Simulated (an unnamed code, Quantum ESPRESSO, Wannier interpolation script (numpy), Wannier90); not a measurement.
# Do two codes agree on the Hall response of ZrTi?, part 2 of 2

Aim: run one cell of ZrTi through two programs and see how far the Hall conductivities agree.

unnamed code, and Quantum ESPRESSO with Wannier90; PBE, plane waves, spinors with spin–orbit coupling; Wannier interpolation.

So far, spin Hall conductivity: step 4 (interpolation on dense meshes) -180.

### 7. Overlaps, projections and spin matrices

Level of this step: PBE plane-wave DFT on spinors with spin-orbit coupling, PseudoDojo norm-conserving fully relativistic potentials; Wannier functions (Quantum ESPRESSO).

Overlaps between neighbouring points give spreads and the position operator; the spin matrices serve the spin current.

File pw2wan.in:

```
&inputpp
  outdir = './tmp', prefix = 'w', seedname = 'w'
  write_mmn = .true., write_amn = .true., write_spn = .true., spn_formatted = .true.
/
```

On the command line:

```bash
$ OMP_NUM_THREADS=1 mpirun -n 2 pw2wannier90.x -in pw2wan.in > pw2wannier90.out
```

What it wrote:

```text
[excerpt: banner, timings and solver notes left out]
[banner, memory and clock lines left out]
     Reading nscf_save data
     ./tmp/w.save/
     IMPORTANT: XC functional enforced from input :
     Exchange-correlation= PBE
                           (   1   4   3   4   0   0   0)
     Any further DFT definition will be discarded
     Please, verify this is what you really want
     Reading collected, re-writing distributed wavefunctions
      Spin CASE ( non-collinear )
  Wannier mode is: standalone
  -----------------
  *** Reading nnkp
  -----------------
[...]
0.000000    0.000000    0.000000  1  1  1    1.000000
[... cut ...]
  *** Compute  A projections
  Number of local k points =       75
  AMN calculated
  ---------------
  *** Compute  M
  ---------------
  Number of local k points =       75
  MMN calculated
  ------------------
  *** Compute  Spin
  ------------------
  Number of local k points =       75
  SPIN calculated
  *** Orbital terms are not computed
  *** SHC terms are not computed
  ----------------
  *** Write bands
  ----------------
  *** Plot info is not printed
  *** Parity info is not printed
  ------------
  *** Stop pp
  ------------
     Internal routines:
     Internal routines:
```

The job ended (2 MPI ranks of Arm Neoverse N1, shared host).

### 8. Wannier90

The subspace is chosen for smoothness across the zone with the frozen states kept; with no localisation steps the functions are the projections of the trial orbitals on that subspace.

File w.win:

```
num_wann = 36
num_bands = 74
exclude_bands = 1-16
dis_win_max = 49.22
dis_froz_max = 16.62
dis_num_iter = 100
dis_conv_tol = 1e-7
dis_mix_ratio = 0.8
num_iter = 0
conv_tol = 1e-6
conv_window = 4
num_print_cycles = 50
guiding_centres = true
spinors = true
spn_formatted = true
write_u_matrices = true
begin projections
f=0.000000,0.000000,0.000000:s;p;d
f=0.333333,0.666667,0.500000:s;p;d
end projections
begin unit_cell_cart
ang
 3.10899419 0.00000000 0.00000000
 -1.55449709 2.69246795 0.00000000
 0.00000000 0.00000000 4.92046700
end unit_cell_cart
begin atoms_frac
Zr 0.00000000 0.00000000 0.00000000
Ti 0.33333333 0.66666667 0.50000000
end atoms_frac
mp_grid = 5 5 3
begin kpoints
 0.0000000000 0.0000000000 0.0000000000
 0.0000000000 0.0000000000 0.3333333333
 0.0000000000 0.0000000000 0.6666666667
 ... (the rest of the uniform mesh)
end kpoints
```

On the command line:

```bash
$ OMP_NUM_THREADS=1 mpirun -n 2 wannier90.x w > wannier90.out
```

What it wrote:

```text
[excerpt: banners, tables of k-points and intermediate centres left out]
                                    SYSTEM
                                    ------
                              Lattice Vectors (Ang)
                    a_1     3.108994   0.000000   0.000000
                    a_2    -1.554497   2.692468   0.000000
                    a_3     0.000000   0.000000   4.920467
                   Unit Cell Volume:      41.18858  (Ang^3)
                        Reciprocal-Space Vectors (Ang^-1)
                    b_1     2.020970   1.166808  -0.000000
[...]
 All done: wannier90 exiting
```

Hardware: 2 MPI ranks.

Wannier90's subspace iteration was stopped at its cap, which is common practice; the check of the interpolation is the first test of the model.

Read from the output:

```yaml
gauge_invariant_spread: 35.21 Å²
diagonal_spread: 0.05316 Å²
off_diagonal_spread: 24.78 Å²
total_spread: 60.05 Å²
```

Interpolated by postw90 (geninterp) along a path through the zone, the model misses the run's bands near the Fermi energy by 17 meV r.m.s. (105 meV at most).

### 9. Interpolation on dense meshes

The same sums are made on Wannier90's model.

A script takes Wannier90's subspace and gauge as they are, with no iterations of its own, and reads the exact spin matrices. Pairs of states closer than 0.02 eV are damped in the spin and orbital sums (the key broadening serves the optics alone). Meshes are rounded to multiples of the Wannier mesh, and the results are averaged over the point group, which imposes its zeros and equalities. 

File berry.in:

```
seed = w
model = wannier90
reduce_mesh = true
fermi_energy = 13.61555
temperature = 300
threads = 2
electrons = 8
meshes = 25 25 15  50 50 30  75 75 45
outer_window = 7.56 49.22
frozen_window = 7.56 16.62
broadening = 0.1
plane = -0.0 -0.5 -0.5  0 1 0  0 0 1
plane_points = 61
node_window = 0.2
node_mesh = 14
```

On the command line:

```bash
$ python berry.py berry.in
```

What it wrote:

```text
Wannier interpolation of Berry-phase quantities

 bands 74, functions 36, k-points 75 (5 5 3), neighbours 8
 states in the outer window: 68 to 72; frozen: 14 to 20
 subspace: Omega_I = 35.2142 A^2 [...]; least singular value of the projections 3.51e-02; [...]; share on the trial orbitals 0.9738
 total spread 60.0492 A^2
   n      centre (A)                     spread (A^2)
   1    0.0000    0.0000    0.0000     2.5659
   2    0.0000    0.0000    0.0000     2.5659
   3    0.0000    0.0000    0.0000     2.7892
   4    0.0000    0.0000    0.0000     2.7892
   5    0.0000   -0.0290    0.0000     2.7704
   6    0.0000   -0.0290    0.0000     2.7704
[...]
sums are averaged over 24 operations of the point group (12 with time reversal)
 Fermi level of the model for 8 electrons at 300 K: 13.5944 eV (-21 meV from the typed one)
 model ready after 13 s

 anomalous Hall conductivity at the Fermi level (S/cm)
   mesh            T = 0: yz          zx          xy    |  T: yz          zx          xy       seconds   points summed
   25   25   15          0.0         0.0         0.0  |         0.0         0.0         0.0      23.5      9375
   50   50   30          0.0         0.0         0.0  |         0.0         0.0         0.0      15.8      6300
   75   75   45          0.0         0.0         0.0  |         0.0         0.0         0.0      43.5     16200
 mesh 25 25 15: spin Hall z:xy x:yz y:zx    -198.4     -23.9      31.7; orbital    2845.0    5188.1    4215.5; Nernst   0.000   0.000   0.000
 mesh 50 50 30: spin Hall z:xy x:yz y:zx    -201.2     -33.8      22.8; orbital    2845.5    5200.9    4209.9; Nernst   0.000   0.000   0.000
 mesh 75 75 45: spin Hall z:xy x:yz y:zx    -200.0     -31.4      23.3; orbital    2845.9    5200.6    4209.1; Nernst   0.000   0.000   0.000
 largest part removed by the averaging on the shifted mesh 25 25 15 (noise of model and mesh): ahc 3, shc 16, ohc 5

 at the Fermi level, T = 300 K: states below 8.000, density of states 1.984 /eV a cell
[...]
plasma energies xx yy zz (eV):    3.711    3.711    3.321
[...]
spin Hall conductivity ((hbar/e) S/cm); rows current, columns field
   x         0.0        0.0        0.0
             0.0        0.0      -31.4
             0.0      -23.3        0.0
   y         0.0        0.0       31.4
             0.0        0.0        0.0
            23.3        0.0        0.0
   z         0.0     -200.0        0.0
           200.0        0.0        0.0
             0.0        0.0        0.0
 orbital (atom-centred) Hall conductivity ((hbar/e) S/cm); rows current, columns field
   x         0.0        0.0        0.0
             0.0        0.0     5200.6
             0.0    -4209.1        0.0
   y         0.0        0.0    -5200.6
             0.0        0.0        0.0
          4209.1        0.0        0.0
   z         0.0     2845.9        0.0
         -2845.9        0.0        0.0
             0.0        0.0        0.0
[...]
curvature map on 61 x 61 points: largest |Omega| x y z (A^2)      210.3        0.0        0.0

 touching points of neighbouring bands within 0.2 eV: 40 found (18 s; the search isn't exhaustive)
    k (fractional)              lower band  E-EF (eV)  Chern number
   0.0002  -0.0002   0.4881        7       0.050 line or unresolved
   0.0010  -0.0001  -0.4998        5      -0.059 line or unresolved
   0.0000   0.1478  -0.3985        7      -0.025 line or unresolved
   0.1478   0.0000  -0.3985        7      -0.025 line or unresolved
  -0.1383   0.0000   0.3775        7       0.068 line or unresolved
   0.0000  -0.1383   0.3775        7       0.068 line or unresolved
   0.1483  -0.1483  -0.3997        7      -0.031 line or unresolved
  -0.1483   0.1483  -0.3997        7      -0.031 line or unresolved
   0.0000  -0.1265  -0.3550        7       0.169 line or unresolved
  -0.1265   0.0000  -0.3550        7       0.169 line or unresolved
   0.1427   0.0000  -0.1018        7       0.070 line or unresolved
   0.0000   0.1427  -0.1018        7       0.070 line or unresolved
   0.1819   0.0000   0.0705        7      -0.174 line or unresolved
   0.0000   0.1819   0.0705        7      -0.174 line or unresolved
   0.1583   0.1583  -0.4814        9       0.141 line or unresolved
   0.4589   0.2286  -0.5000       11       0.105 line or unresolved
   0.2286   0.4589   0.5000       11       0.105 line or unresolved
   0.1583  -0.3167   0.4814        9       0.141 line or unresolved
  -0.3167   0.1583   0.4814        9       0.141 line or unresolved
  -0.3220  -0.3220   0.2567       11       0.119 line or unresolved
  -0.2620  -0.4792  -0.5000       11       0.080 line or unresolved
  -0.4792  -0.2620  -0.5000       11       0.080 line or unresolved
   0.3220   0.3220  -0.2567       11       0.119 line or unresolved
   0.2334   0.3006  -0.5000       11       0.098 line or unresolved
   0.3006   0.2334   0.5000       11       0.098 line or unresolved
  -0.3333  -0.3333   0.2573       11       0.112 line or unresolved
  -0.1005   0.1952  -0.0209        6      -0.142 line or unresolved
   0.1953  -0.1003  -0.0209        6      -0.143 line or unresolved
  -0.3333  -0.3333  -0.2790       10       0.075 line or unresolved
  -0.2147  -0.3951  -0.5000       11       0.125 line or unresolved
  -0.3951  -0.2147   0.5000       11       0.125 line or unresolved
  -0.0951   0.1953   0.0209        6      -0.143 line or unresolved
   0.1953  -0.0951   0.0209        6      -0.143 line or unresolved
  -0.3333  -0.3333   0.2790       10       0.075 line or unresolved
   0.3561   0.3220  -0.2567       11       0.119 line or unresolved
   0.3220   0.3561  -0.2567       11       0.119 line or unresolved
  -0.3561  -0.3220  -0.2567       11       0.119 line or unresolved
  -0.3220  -0.3561  -0.2567       11       0.119 line or unresolved
   0.3561   0.3220   0.2567       11       0.119 line or unresolved
   0.3220   0.3561   0.2567       11       0.119 line or unresolved

 done after 125 s
```

It took 2.1 min on 2 threads; peak memory 0.42 GiB; 3.6 min of CPU time.

Counting electrons on the dense mesh moves the Fermi energy by -21 meV from the typed one; the mesh and smearing of the self-consistent run and the miss of the model all enter. All sums of the script use the moved value.

The model follows the run's bands within 1.5 eV of the Fermi energy to 17 meV r.m.s. and 105 meV at worst, inside the 50 and 400 meV that were set as limits.

On the meshes from coarse to fine the spin Hall component z:xy at 300 K reads -198, -201 and -200 (hbar/e) S/cm. The last step changes it by under 1 %, so at the Fermi energy the sum has settled for this model.

### 10. Side by side

Potentials: PAW in the unnamed code, norm-conserving in Quantum ESPRESSO. Cutoffs 420 and 966 eV, self-consistent meshes 8×8×4 and 8×8×4, smearing 0.05 and 0.05 eV.

| quantity | unnamed code | Quantum ESPRESSO |
| --- | --- | --- |
| spin Hall conductivity ((hbar/e) S/cm) | -180 | -200 |
| miss along the path near the Fermi energy, r.m.s. (eV) | 0.03822 | 0.0171 |

The runs together, line x:yz. Spin Hall conductivity, x:yz against shift of the Fermi energy, zero at the neutral filling; values in (hbar/e) S/cm:

| shift of the Fermi energy (eV) | unnamed code | Quantum ESPRESSO |
| --- | --- | --- |
| -1.50 | 187 | 160 |
| -1.40 | 170 | 138 |
| -1.35 | 158 | 138 |
| -1.25 | 105 | 87.5 |
| -1.20 | 71.2 | 54.6 |
| -1.10 | 93.7 | 37.4 |
| -1.00 | 113 | 85.5 |
| -0.95 | 117 | 87.8 |
| -0.85 | 123 | 81.8 |
| -0.75 | 68.8 | 33.9 |
| -0.70 | 52.8 | 8.2 |
| -0.60 | -22.3 | -57.3 |
| -0.55 | -9.4 | -32.2 |
| -0.45 | 6.4 | 3 |
| -0.35 | 40.7 | 14.7 |
| -0.30 | 1.6 | 4.7 |
| -0.20 | -12.9 | -8.2 |
| -0.10 | -1.1 | -24 |
| -0.05 | 1.9 | -31.1 |
| 0.00 | -4 | -31.4 |
| 0.05 | -8.6 | -23.4 |
| 0.10 | -44.8 | -46.1 |
| 0.20 | -243 | -248 |
| 0.30 | -385 | -420 |
| 0.35 | -423 | -464 |
| 0.45 | -462 | -510 |
| 0.55 | -500 | -544 |
| 0.60 | -582 | -620 |
| 0.70 | -893 | -907 |
| 0.75 | -892 | -888 |
| 0.85 | -632 | -592 |
| 0.95 | -268 | -232 |
| 1.00 | -215 | -164 |
| 1.10 | -227 | -250 |
| 1.20 | -309 | -350 |
| 1.25 | -292 | -348 |
| 1.35 | -352 | -374 |
| 1.40 | -361 | -366 |
| 1.50 | -171 | -174 |

### 11. Size in conductance quanta

The volume an atom is 20.59 Å³, and its cube root, d = 2.74 Å, serves as a length scale. One conductance quantum over that length gives (e²/h)/d = 3.874×10⁻⁵ S / 2.74×10⁻⁸ cm = 1414 S/cm. The computed -200 (ħ/e) × S/cm is -0.14 of that. For a sample with a resistivity of 50 μΩ cm (σ = 2×10⁴ S/cm, a value assumed for the example) the spin Hall angle, θ = (2e/ħ) σ_s/σ, would be 2 × -200/20000 = -2 %; authors who leave out the factor 2 quote half of that.

### 12. What came out

```json
{"spin Hall conductivity, the unnamed code": "-180 (hbar/e) S/cm", "spin Hall conductivity, Quantum ESPRESSO": "-200 (hbar/e) S/cm"}
```

**Reading.** The spin Hall conductivities, -180 and -200, differ by 10 % of the larger. Along the transition series the intrinsic spin Hall conductivity tends to be negative up to about seven s and d electrons an atom and positive beyond, following the sign of L·S. This crystal has 4, and its sign follows the trend. Over the scan the two curves (x:yz) lie furthest apart at a shift of 1.25 eV (-292 against -348), which is 6.3 % of the larger curve's peak. Both models are summed by one script on like meshes, so this tests the states and the Wannier functions, not the sum. The spin operators differ too: projected for the unnamed code, exact for Quantum ESPRESSO. The orbital Hall values in the logs, 2527 and 2846, rest on different operators (the key l_leaves_out is set in one alone) and can't be compared. Only the intrinsic part is computed; wherever there are carriers, scattering adds side-jump and skew parts of either sign. The cell comes from a database of computed structures and need not be a phase that has been made.

[Logs and program files are shortened in this print: banners, set-up blocks, solver, clock and traceback lines can be left out without a mark of their own.]

[Logs are printed without paths, hosts, clocks, repeated set-up lines and the standing remarks that a program may print on its own settings, such as how far it seeks lower states.]

[Hosts, paths, dates, database ids (printed as entryN), source tags and the programs' standing remarks are cut or masked in the printed files.]

[Where a cell is said to come from a database of computed structures, the database is the Materials Project.]

[Lattice constants of own cells that a recipe calls measured were typed without a cited source.]

[This study's Quantum ESPRESSO runs used version 7.5.]
